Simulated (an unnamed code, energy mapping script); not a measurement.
# MnAu: energy mapping under LDA

Wanted: the magnetic order of MnAu, its couplings and an estimate of its ordering temperature, by LDA.

Main program and level: unnamed code; LDA, low accuracy preset, starting moments of 0.5 μB, SCF threshold 1e-09 eV; plane waves, collinear spin, no spin–orbit coupling.

In doubt: warnings of the run leave room for a lower electronic state (steps 2, 5, 6), so energies may not be the lowest and differences between runs may mislead.

## Step 1: The starting structure

It takes space group Pm-3m (No. 221, cubic). The conventional cell has a = 3.208 Å, b = 3.208 Å, c = 3.208 Å, α = 90.00°, β = 90.00°, γ = 90.00°. Nearest to Mn lie 8 Au at 2.78 Å. Au has 8 Mn at 2.78 Å nearest. Farther neighbours are not listed.

As a file:

```cif
data_structure
_symmetry_space_group_name_H-M 'P 1'
_symmetry_Int_Tables_number 1
_cell_length_a 3.2078
_cell_length_b 3.2078
_cell_length_c 3.2078
_cell_angle_alpha 90.000
_cell_angle_beta 90.000
_cell_angle_gamma 90.000
_cell_volume 33.01
loop_
_atom_site_label
_atom_site_type_symbol
_atom_site_fract_x
_atom_site_fract_y
_atom_site_fract_z
_atom_site_occupancy
Mn1 Mn 0.50000 0.50000 0.50000 1
Au2 Au 0.00000 0.00000 0.00000 1
```

The cell comes from a database of computed structures, and need not be the one that the compound takes in experiment.

A plain semilocal functional is the cheapest rung. It tends to spread open shells too far. Settings are also changed on purpose: low accuracy preset, starting moments of 0.5 μB, SCF threshold 1e-09 eV.

## Step 2: Parallel start in cell A (4 atoms)

Each cell gets its own parallel run on the same mesh, so that most of the mesh error cancels in the differences.

input.yaml reads:

```yaml
crystal:
  lattice:
    - [3.20775807, 0.0, 0.0]
    - [0.0, 3.20775807, 0.0]
    - [0.0, 0.0, 6.41551614]
  atoms:
    - { symbol: Mn, position: [0.5, 0.5, 0.25], spin: 0.5 }
    - { symbol: Mn, position: [0.5, 0.5, 0.75], spin: 0.5 }
    - { symbol: Au, position: [0.0, 0.0, 0.0] }
    - { symbol: Au, position: [0.0, 0.0, 0.5] }
magnetization:
  spin_polarized: true
kpoints:
  mp_grid: { grid: [12, 12, 6] }
hamiltonian:
  xc: lda
scf:
  occupations: { method: fermi_dirac, width: 0.1 }
  convergence: { dr2_threshold: 1.0e-09 }
output:
  eigenvalues: true
accuracy: low
```

Launch:

```sh
dft run input.yaml --threads 4 --pin off --max-ram 8192MiB --backend cpu --events-out ev --progress --plain --runs-dir out
```

Numbers of over 12 decimals in the logs are rounded to 6 here.

Log:

```text
Engine: dft, aarch64-unknown-linux-gnu
Pseudopotentials: kind: paw
Pseudopotential: Mn, paw, valence charge 15, recommended cutoff 420 eV (normal), Mn.paw
Pseudopotential: Au, paw, valence charge 19, recommended cutoff 420 eV (normal), Au.paw
Functional definition: SPW92
  exchange = slater_x
  correlation = pw_c
Crystal: 4 atoms, lattice volume = 66.014 Å³
Basis set: ecut = 420 eV, 1261 PW (Γ)
Bands: 42, of which v1, the nominal top of the filled ones, is band 34 counted from 1 (33 counted from 0)
Symmetry: 32 space group operations
Space group: Pm-3m (ITA 221), of the structure as read, at distance tolerance 4.0e-5 Å
Magnetic group: BNS 221.92 (UNI 1594), of the structure as read, at distance tolerance 4.0e-5 Å
k-points: 112 of 864
Non-local potential: Mn, projectors of the file, l = 0: 3, l = 1: 2, l = 2: 3, l = 3: 1
Non-local potential: Au, projectors of the file, l = 0: 3, l = 1: 2, l = 2: 2, l = 3: 1
PAW form: soft (Blöchl's): semilocal exchange-correlation on the pseudo side does not see the compensation charge
PAW frozen core: Mn, regenerated for the run's functional, and the local potential with it (the file was generated under x = pbe(κ = 0.804, μ = 0.219515), c = pbe(β = 0.066725))
PAW frozen core: Au, regenerated for the run's functional, and the local potential with it (the file was generated under x = pbe(κ = 0.804, μ = 0.219515), c = pbe(β = 0.066725))
PAW one-centre angular grid: Mn, 590 points (default); XC on 64 Gauss nodes
PAW one-centre angular grid: Au, 590 points (default); XC on 64 Gauss nodes
Initial density: superposition of atomic densities (chi_scale 0.1, normalization cell, long waves kept (reshape's long-wave potential 0.00 eV rms))
Starting moments: Σ|m| = 1 μB on 2 of 4 sites
Initial wavefunctions: pseudopotential atomic-orbital guess
Functional: x = slater, c = lda
SCF iter   1: F=—  HF=-33420.445700 eV  |F-HF|=—  |Δ(HF+E_count)|=         —  Δρ=3.11e-1 (↑3.11e-1 ↓1.54e-1)  dr2=1.30e2  dr2_m=1.64e1  M=6.540 μB ∫|m|=6.543 μB  β_m=0.30  ethr=3.10e-3  ⟨swp⟩=4.6  Hψ=28335  notcnv=0
Mixer restart at iter 1: flushing history
preconditioner: auto → Kerker (q_TF=auto, 2.742 Å⁻¹)  [metal: Δε(μ)=0.002 eV  Ē_g=5.085 eV  σ=0.100 eV  W_gap=0.01  n_scr=16 (ndim 8)  ℏωp=27.4 eV  f_vac=0.000  D(μ)=9.46/eV (n_scr^D=150)]
spin=Collinear: Kerker preconditioning applied to the charge; magnetization (m = ρ↑ − ρ↓) channel mixes plain (no charge-response kernel on spin).
SCF iter   2: F=—  HF=-33415.216874 eV  |F-HF|=—  |Δ(HF+E_count)|=    5.23e0  Δρ=1.68e-1 (↑1.68e-1 ↓1.37e-1)  dr2=1.22e1  dr2_m=1.28e1  M=7.365 μB ∫|m|=7.425 μB  β_m=0.41  ethr=3.10e-3  ⟨swp⟩=3.8  Hψ=22596  notcnv=0  defer=4
SCF iter   3: F=—  HF=-33411.970492 eV  |F-HF|=—  |Δ(HF+E_count)|=    3.25e0  Δρ=9.22e-2 (↑9.22e-2 ↓6.70e-2)  dr2=2.12e0  dr2_m=3.68e0  M=7.680 μB ∫|m|=7.798 μB  β_m=0.56  ethr=3.10e-3  ⟨swp⟩=2.9  Hψ=17475  notcnv=0  defer=8
SCF iter   4: F=—  HF=-33411.130152 eV  |F-HF|=—  |Δ(HF+E_count)|=   8.40e-1  Δρ=1.56e-2 (↑1.56e-2 ↓1.28e-2)  dr2=3.37e-1  dr2_m=4.35e-3  M=7.916 μB ∫|m|=8.097 μB  β_m=0.54  ethr=3.10e-3  ⟨swp⟩=2.8  Hψ=16017  notcnv=0  defer=14
SCF iter   5: F=—  HF=-33411.230529 eV  |F-HF|=—  |Δ(HF+E_count)|=   1.00e-1  Δρ=1.10e-2 (↑3.85e-3 ↓1.10e-2)  dr2=1.02e-1  dr2_m=1.07e-2  M=7.983 μB ∫|m|=8.161 μB  β_m=0.77  ethr=4.95e-4  ⟨swp⟩=2.0  Hψ=13201  notcnv=0  defer=18
SCF iter   6: F=—  HF=-33411.286874 eV  |F-HF|=—  |Δ(HF+E_count)|=   5.63e-2  Δρ=4.36e-3 (↑1.27e-3 ↓4.36e-3)  dr2=2.94e-2  dr2_m=1.84e-3  M=8.061 μB ∫|m|=8.241 μB  β_m=0.89  ethr=1.50e-4  ⟨swp⟩=2.0  Hψ=12377  notcnv=0  defer=16
SCF iter   7: F=—  HF=-33411.284303 eV  |F-HF|=—  |Δ(HF+E_count)|=   2.57e-3  Δρ=1.95e-3 (↑9.10e-4 ↓1.95e-3)  dr2=2.52e-3  dr2_m=1.05e-3  M=8.059 μB ∫|m|=8.239 μB  β_m=0.91  ethr=4.32e-5  ⟨swp⟩=1.8  Hψ=10841  notcnv=0  defer=16
SCF iter   8: F=—  HF=-33411.284050 eV  |F-HF|=—  |Δ(HF+E_count)|=   2.53e-4  Δρ=7.84e-4 (↑3.14e-4 ↓7.84e-4)  dr2=5.26e-4  dr2_m=1.40e-4  M=8.061 μB ∫|m|=8.242 μB  β_m=0.96  ethr=3.71e-6  ⟨swp⟩=1.6  Hψ=10499  notcnv=0  defer=16
SCF iter   9: F=—  HF=-33411.284006 eV  |F-HF|=—  |Δ(HF+E_count)|=   4.43e-5  Δρ=1.96e-4 (↑5.50e-5 ↓1.96e-4)  dr2=4.76e-5  dr2_m=4.84e-6  M=8.062 μB ∫|m|=8.243 μB  β_m=0.98  ethr=7.74e-7  ⟨swp⟩=2.1  Hψ=12656  notcnv=0  defer=16
SCF iter  10: F=—  HF=-33411.283999 eV  |F-HF|=—  |Δ(HF+E_count)|=   6.76e-6  Δρ=1.62e-5 (↑1.62e-5 ↓5.05e-6)  dr2=2.11e-7  dr2_m=2.96e-8  M=8.062 μB ∫|m|=8.243 μB  β_m=0.99  ethr=7.00e-8  ⟨swp⟩=2.0  Hψ=13397  notcnv=0  defer=16
SCF iter  11: F=—  HF=-33411.283999 eV  |F-HF|=—  |Δ(HF+E_count)|=   1.90e-8  Δρ=2.22e-6 (↑2.21e-6 ↓2.22e-6)  dr2=1.07e-8  dr2_m=3.34e-11  M=8.062 μB ∫|m|=8.243 μB  β_m=0.99  ethr=3.10e-10  ⟨swp⟩=2.1  Hψ=15062  notcnv=0  defer=16
SCF iter  12: F=—  HF=-33411.283999 eV  |F-HF|=—  |Δ(HF+E_count)|=  6.33e-10  Δρ=4.35e-7 (↑3.20e-7 ↓4.35e-7)  dr2=2.76e-10  dr2_m=1.01e-11  M=8.062 μB ∫|m|=8.243 μB  β_m=1.00  ethr=1.58e-11  ⟨swp⟩=2.0  Hψ=12570  notcnv=0  defer=16
iter 13 met the thresholds in force, and the SCF goes on: an eigenvalue changes by 0.06 meV, over its tolerance of 0.05 meV (output.eigenvalues, Limitations)
SCF iter  13: F=-33411.283999 eV  HF=-33411.283999 eV  |F-HF|=2.62e-10  |Δ(HF+E_count)|=  1.96e-10  Δρ=3.44e-7 (↑2.99e-7 ↓3.44e-7)  dr2=2.83e-10  dr2_m=9.67e-13  M=8.062 μB ∫|m|=8.243 μB  β_m=0.96  ethr=1.00e-12  ⟨swp⟩=1.9  Hψ=20846  notcnv=0
SCF iter  14: F=-33411.283999 eV  HF=-33411.283999 eV  |F-HF|=7.28e-12  |Δ(HF+E_count)|=  5.09e-11  Δρ=4.71e-8 (↑4.71e-8 ↓1.97e-8)  dr2=1.58e-12  dr2_m=2.10e-13  M=8.062 μB ∫|m|=8.243 μB  ethr=1.00e-12  ⟨swp⟩=1.0  Hψ=20280  notcnv=0
SCF 1 converged in 14 iterations: F = -33411.283999 eV  dr2 = 1.58e-12
  greatest PAW one-centre occupation: 1.003 electrons in one spin orbital (limit 2), on the Mn atom at site 1 (counted from 0), in its partial waves of l = 1
the search or the solves at the SCF's close seem to have found levels that the self-consistency loop had missed (the run counts 1). By its estimate they hold under 1e-12 electrons; where the run keeps them, the occupations were computed again with them
WARN: an SCF from antiferromagnetic starting moments (-3.86, 3.86, 0.00, 0.00 Bohr magnetons, atom by atom) was not made, by what the run has read of turns of its moments that order reads lower: the deck asks for what bars it, or types moments that do (magnetization.spin_polarized, in the input reference, names some of the keys), or the run goes by scf.lower_state_search: light, the default, which as a rule tries one only behind a close that has lost an order of both signs, or on which an open d or half-filled 4f shell of a PAW file has lost a moment that was set nearer to Hund's than to what is left; [rest of the remark cut]
SCF converged after 14 iterations
an eigenvalue changed by more than its tolerance at an iteration that met the thresholds in force, so the SCF went on 1 time: the last check found none over its tolerance
Magnetization: 8.0622 μB (38.0311 up, 29.9689 down)
Absolute magnetization: 8.2452 μB (∫|ρ↑−ρ↓|, with the PAW one-centre terms)
Spin contamination: 0.2174 ħ² per cell (⟨S²⟩ above its minimum at these occupations)
Per-site moments (μB) at R_I (Å): [(3.815116, 1.145925), (3.815116, 1.145925), (0.099068, 1.145925), (0.099068, 1.145925)]
Free energy (F): -33411.283999 eV
Harris-Foulkes:  -33411.283999 eV  (|F-HF|=7.28e-12)
Internal energy: -33411.189332 eV  (E = F + TS)
E sigma→0 (E₀):  -33411.236666 eV
Entropy (-TS):   -0.094667 eV (-23.667 meV/atom)
Fermi energy:    17.000318 eV
--- Per-component energies (eV) ---
  E_band       = -981.613876
  E_kinetic    = 1809.025373
  E_local      = -7437.041331  (includes V_loc(G=0)·N_el)
  E_nonlocal   = 664.376077
  E_hartree    = 3079.682233
  E_xc         = -675.317973
  E_vxc        = -835.533621  (∫ρ·V_xc dr)
  E_paw        = -21338.114966  (= ΣΔE_a)
  E_vpaw       = -1341.807431  (= ΣTr[D̂ρ^β])
  E_aug_tail   = 0.002659  (compensation charges beyond the density's cutoff)
  E_ewald      = -9515.614746
  E_core_change = 1.813341  (= ΣΔE_core)
  E_smearing   = -0.094667  (= −TS)
  E_closure    = 0.000000  (closes the sum)
  Σ components = -33411.283999   (vs F -33411.283999, Δ=0.00e0)
--- Band table (eV; the first three rows and the last of 224) ---
  k-point 0 ↑: bands = [... 30 lower, 14.4853, 14.8166, 14.8166, 14.8376, 15.0059, 15.6724, 15.6724, 15.6724, ... 4 higher]
  k-point 1 ↑: bands = [... 30 lower, 14.5483, 14.7644, 14.8370, 14.9497, 15.0633, 15.5695, 15.5695, 15.6358, ... 4 higher]
  k-point 2 ↑: bands = [... 30 lower, 14.7294, 14.7294, 14.8914, 15.0026, 15.2061, 15.3116, 15.3116, 15.5317, ... 4 higher]
  k-point 111 ↓: bands = [... 30 lower, 16.0542, 16.0542, 18.4492, 18.4492, 18.9856, 18.9856, 20.7026, 20.7026, ... 4 higher]
```

Elapsed: 17 s, on 4 threads of Arm Neoverse V1, shared host; peak memory 0.72 GiB.

The run ends ferromagnetic.

## Step 3: Order 2: compensated +−, cell A of 4 atoms

This order reverses 2 of the 6 neighbours at 3.21 Å, 8 of the 12 neighbours at 4.54 Å and 8 of the 8 neighbours at 5.56 Å, counted for an average magnetic atom.

Edit input.yaml of step 2 so:

```diff
@@ -7,3 +7,3 @@
     - { symbol: Mn, position: [0.5, 0.5, 0.25], spin: 0.5 }
-    - { symbol: Mn, position: [0.5, 0.5, 0.75], spin: 0.5 }
+    - { symbol: Mn, position: [0.5, 0.5, 0.75], spin: -0.5 }
     - { symbol: Au, position: [0.0, 0.0, 0.0] }
```

Log:

```text
[...]
Crystal: 4 atoms, lattice volume = 66.014 Å³
Basis set: ecut = 420 eV, 1261 PW (Γ)
Bands: 42, of which v1, the nominal top of the filled ones, is band 34 counted from 1 (33 counted from 0)
Symmetry: 16 space group operations
[...]
k-points: 112 of 864
[...]
Starting moments: Σ|m| = 1 μB on 2 of 4 sites
Starting magnetic order: antiferromagnet; a translation exchanges its spin sublattices: spin-degenerate at every k-point
[...]
the translation (0, 0, 0.5) carries every atom to within crystal.symmetry.tolerance of an atom of its element with the starting moment reversed, but both spin channels are solved: the dense FFT box has an odd point count along it
SCF iter   1: F=—  HF=-33420.853295 eV  |F-HF|=—  |Δ(HF+E_count)|=         —  Δρ=2.46e-1 (↑2.46e-1 ↓2.46e-1)  dr2=1.29e2  dr2_m=1.69e1  M=0.000 μB ∫|m|=5.791 μB  β_m=0.30  ethr=3.10e-3  ⟨swp⟩=4.6  Hψ=28574  notcnv=0
[...]
SCF iter  14: F=-33411.477848 eV  HF=-33411.477848 eV  |F-HF|=1.46e-10  |Δ(HF+E_count)|=  7.28e-11  Δρ=2.59e-7 (↑2.59e-7 ↓2.22e-7)  dr2=1.48e-10  dr2_m=6.40e-13  M=-0.000 μB ∫|m|=8.176 μB  ethr=1.00e-12  ⟨swp⟩=1.7  Hψ=22540  notcnv=0
SCF 1 converged in 14 iterations: F = -33411.477848 eV  dr2 = 1.48e-10
[...]
SCF converged after 14 iterations
Magnetization: -0.0000 μB (34.0000 up, 34.0000 down)
Absolute magnetization: 8.1948 μB (∫|ρ↑−ρ↓|, with the PAW one-centre terms)
[...]
Per-site moments (μB) at R_I (Å): [(3.827961, 1.145925), (-3.827962, 1.145925), (-3.0401861329992954e-8, 1.145925), (-3.040186165277863e-8, 1.145925)]
Free energy (F): -33411.477848 eV
[...]
Internal energy: -33411.402786 eV  (E = F + TS)
E sigma→0 (E₀):  -33411.440317 eV
Entropy (-TS):   -0.075062 eV (-18.765 meV/atom)
Fermi energy:    16.991827 eV
[...]
--- Band table (eV; the first three rows and the last of 224) ---
  k-point 0 ↑: bands = [... 30 lower, 14.9850, 14.9850, 15.2923, 15.3311, 17.3296, 18.2051, 18.2051, 18.4999, ... 4 higher]
  k-point 1 ↑: bands = [... 30 lower, 14.9855, 14.9855, 15.3416, 15.7979, 17.3209, 18.1455, 18.1455, 18.5257, ... 4 higher]
  k-point 2 ↑: bands = [... 30 lower, 14.9865, 14.9865, 15.3624, 16.8266, 17.3032, 18.0329, 18.0329, 18.5492, ... 4 higher]
  k-point 111 ↓: bands = [... 30 lower, 15.2934, 15.6261, 15.9117, 15.9117, 18.4022, 18.9907, 19.4613, 19.4613, ... 4 higher]
```

It took 14 s on 4 threads; peak memory 0.71 GiB; 54 s of CPU time.

The run ends antiferromagnetic, 101.83 meV a magnetic atom below the parallel order of its cell (energies taken at zero occupation width, not the printed F).

## Step 4: Order 3: parallel, cell B of 4 atoms

The parallel order again, as the reference for this cell.

This run holds the same structure in another cell (b 3.208 → 4.536 Å, c 6.416 → 4.536 Å).

input.yaml, the sections that differ from step 3:

```yaml
crystal:
  lattice:
    - [-3.20775807, 0.0, 0.0]
    - [0.0, 3.20775807, 3.20775807]
    - [0.0, 3.20775807, -3.20775807]
  atoms:
    - { symbol: Mn, position: [0.5, 0.5, 0.0], spin: 0.5 }
    - { symbol: Mn, position: [0.5, 0.0, 0.5], spin: 0.5 }
    - { symbol: Au, position: [0.0, 0.0, 0.0] }
    - { symbol: Au, position: [0.0, 0.5, 0.5] }
kpoints:
  mp_grid: { grid: [12, 9, 9] }
# magnetization, hamiltonian, scf, output, accuracy: as in step 3
```

Log:

```text
[...]
Crystal: 4 atoms, lattice volume = 66.014 Å³
Basis set: ecut = 420 eV, 1275 PW (Γ)
Bands: 42, of which v1, the nominal top of the filled ones, is band 34 counted from 1 (33 counted from 0)
Symmetry: 32 space group operations
[...]
k-points: 105 of 972
[...]
Starting moments: Σ|m| = 1 μB on 2 of 4 sites
[...]
k-point 0 ↑: bands = [... 30 lower, 14.9334, 15.3183, 15.6730, 15.6739, 15.6739, 15.9012, 15.9012, 16.1086, ... 4 higher]
  k-point 1 ↑: bands = [... 30 lower, 14.8968, 15.1529, 15.5456, 15.5790, 15.6109, 15.6800, 15.8105, 15.8938, ... 4 higher]
  k-point 2 ↑: bands = [... 30 lower, 14.8268, 14.9077, 15.0183, 15.2317, 15.3224, 15.5651, 15.6980, 15.8726, ... 4 higher]
  k-point 104 ↓: bands = [... 30 lower, 16.5163, 16.8127, 17.9960, 18.0361, 18.7920, 18.8093, 18.9445, 18.9451, ... 4 higher]
[key lines of the parts left out:]
SCF converged after 14 iterations
Magnetization: 8.0700 μB (38.0350 up, 29.9650 down)
Free energy (F): -33411.286374 eV
Fermi energy:    17.004150 eV
```

The job ended after 15 s (4 threads; peak memory 0.69 GiB).

The run ends ferromagnetic. For each magnetic atom its energy differs from the parallel run of the first cell by -2.10 meV, an error that one common reference would have brought in.

## Step 5: Order 4: compensated +−, cell B of 4 atoms

This order reverses 4 of the 6 neighbours at 3.21 Å, 8 of the 12 neighbours at 4.54 Å and 0 of the 8 neighbours at 5.56 Å, counted for an average magnetic atom.

Edit input.yaml of step 4 so:

```diff
@@ -7,3 +7,3 @@
     - { symbol: Mn, position: [0.5, 0.5, 0.0], spin: 0.5 }
-    - { symbol: Mn, position: [0.5, 0.0, 0.5], spin: 0.5 }
+    - { symbol: Mn, position: [0.5, 0.0, 0.5], spin: -0.5 }
     - { symbol: Au, position: [0.0, 0.0, 0.0] }
```

Log:

```text
[...]
Crystal: 4 atoms, lattice volume = 66.014 Å³
Basis set: ecut = 420 eV, 1275 PW (Γ)
Bands: 42, of which v1, the nominal top of the filled ones, is band 34 counted from 1 (33 counted from 0)
Symmetry: 16 space group operations
[...]
k-points: 105 of 972
[...]
Starting moments: Σ|m| = 1 μB on 2 of 4 sites
[...]
k-point 0 ↑: bands = [... 30 lower, 15.8069, 15.8069, 16.3247, 16.3247, 17.1168, 17.8334, 18.2702, 18.7509, ... 4 higher]
  k-point 1 ↑: bands = [... 30 lower, 15.6968, 15.7228, 15.8063, 16.5779, 17.3522, 17.8044, 18.3443, 18.6417, ... 4 higher]
  k-point 2 ↑: bands = [... 30 lower, 15.0419, 15.4168, 15.8049, 17.0173, 17.3886, 17.7374, 18.3840, 18.6336, ... 4 higher]
  k-point 104 ↓: bands = [... 30 lower, 15.5858, 15.9241, 16.2146, 16.5367, 16.6738, 17.2478, 17.5877, 18.1395, ... 4 higher]
[key lines of the parts left out:]
SCF converged after 14 iterations
Magnetization: 0.0000 μB (34.0000 up, 34.0000 down)
Free energy (F): -33411.143559 eV
Fermi energy:    17.070211 eV
```

Elapsed: 10 s, on 4 threads; peak memory 0.68 GiB; 38 s of CPU time.

The run ends antiferromagnetic, 79.08 meV a magnetic atom above the parallel order of its cell (energies taken at zero occupation width, not the printed F).

## Step 6: Parallel start in cell C (4 atoms)

The parallel order again, as the reference for this cell.

This run holds the same structure in another cell (a 3.208 → 4.536 Å, α 90.0 → 60.0°, β 90.0 → 60.0°, γ 90.0 → 60.0°).

input.yaml, the sections that differ from step 5:

```yaml
crystal:
  lattice:
    - [-3.20775807, 0.0, -3.20775807]
    - [0.0, -3.20775807, -3.20775807]
    - [-3.20775807, -3.20775807, 0.0]
  atoms:
    - { symbol: Mn, position: [0.25, 0.25, 0.25], spin: 0.5 }
    - { symbol: Mn, position: [0.75, 0.75, 0.75], spin: 0.5 }
    - { symbol: Au, position: [0.5, 0.5, 0.5] }
    - { symbol: Au, position: [0.0, 0.0, 0.0] }
kpoints:
  mp_grid: { grid: [10, 10, 10] }
# magnetization, hamiltonian, scf, output, accuracy: as in step 5
```

Log:

```text
[...]
Crystal: 4 atoms, lattice volume = 66.014 Å³
Basis set: ecut = 420 eV, 1243 PW (Γ)
Bands: 42, of which v1, the nominal top of the filled ones, is band 34 counted from 1 (33 counted from 0)
Symmetry: 96 space group operations
[...]
k-points: 47 of 1000
[...]
Starting moments: Σ|m| = 1 μB on 2 of 4 sites
[...]
k-point 0 ↑: bands = [... 30 lower, 14.8153, 14.8153, 15.3421, 15.3421, 15.6719, 15.6719, 15.6719, 20.0641, ... 4 higher]
  k-point 1 ↑: bands = [... 30 lower, 14.7997, 14.7997, 15.3237, 15.3237, 15.4781, 15.6386, 15.6386, 19.7349, ... 4 higher]
  k-point 2 ↑: bands = [... 30 lower, 14.7683, 14.7683, 15.0333, 15.2695, 15.2695, 15.5459, 15.5459, 18.7014, ... 4 higher]
  k-point 46 ↓: bands = [... 30 lower, 17.3073, 17.5600, 17.6216, 17.6849, 18.0380, 18.4346, 18.5130, 18.6609, ... 4 higher]
[key lines of the parts left out:]
SCF converged after 14 iterations
Magnetization: 8.0908 μB (38.0454 up, 29.9546 down)
Free energy (F): -33411.284257 eV
Fermi energy:    17.004015 eV
```

Elapsed: 7.5 s, on 4 threads; peak memory 0.53 GiB.

The run ends ferromagnetic. For each magnetic atom its energy differs from the parallel run of the first cell by -0.35 meV, an error that one common reference would have brought in.

(Part 1 of 2 ends here.)

[Logs and program files are shortened in this print: banners, set-up blocks, solver, clock and traceback lines can be left out without a mark of their own.]

[Logs are printed without paths, hosts, clocks, repeated set-up lines and the standing remarks that a program may print on its own settings, such as how far it seeks lower states.]

[Hosts, paths, dates, database ids (printed as entryN), source tags and the programs' standing remarks are cut or masked in the printed files.]

[Where a cell is said to come from a database of computed structures, the database is the Materials Project.]
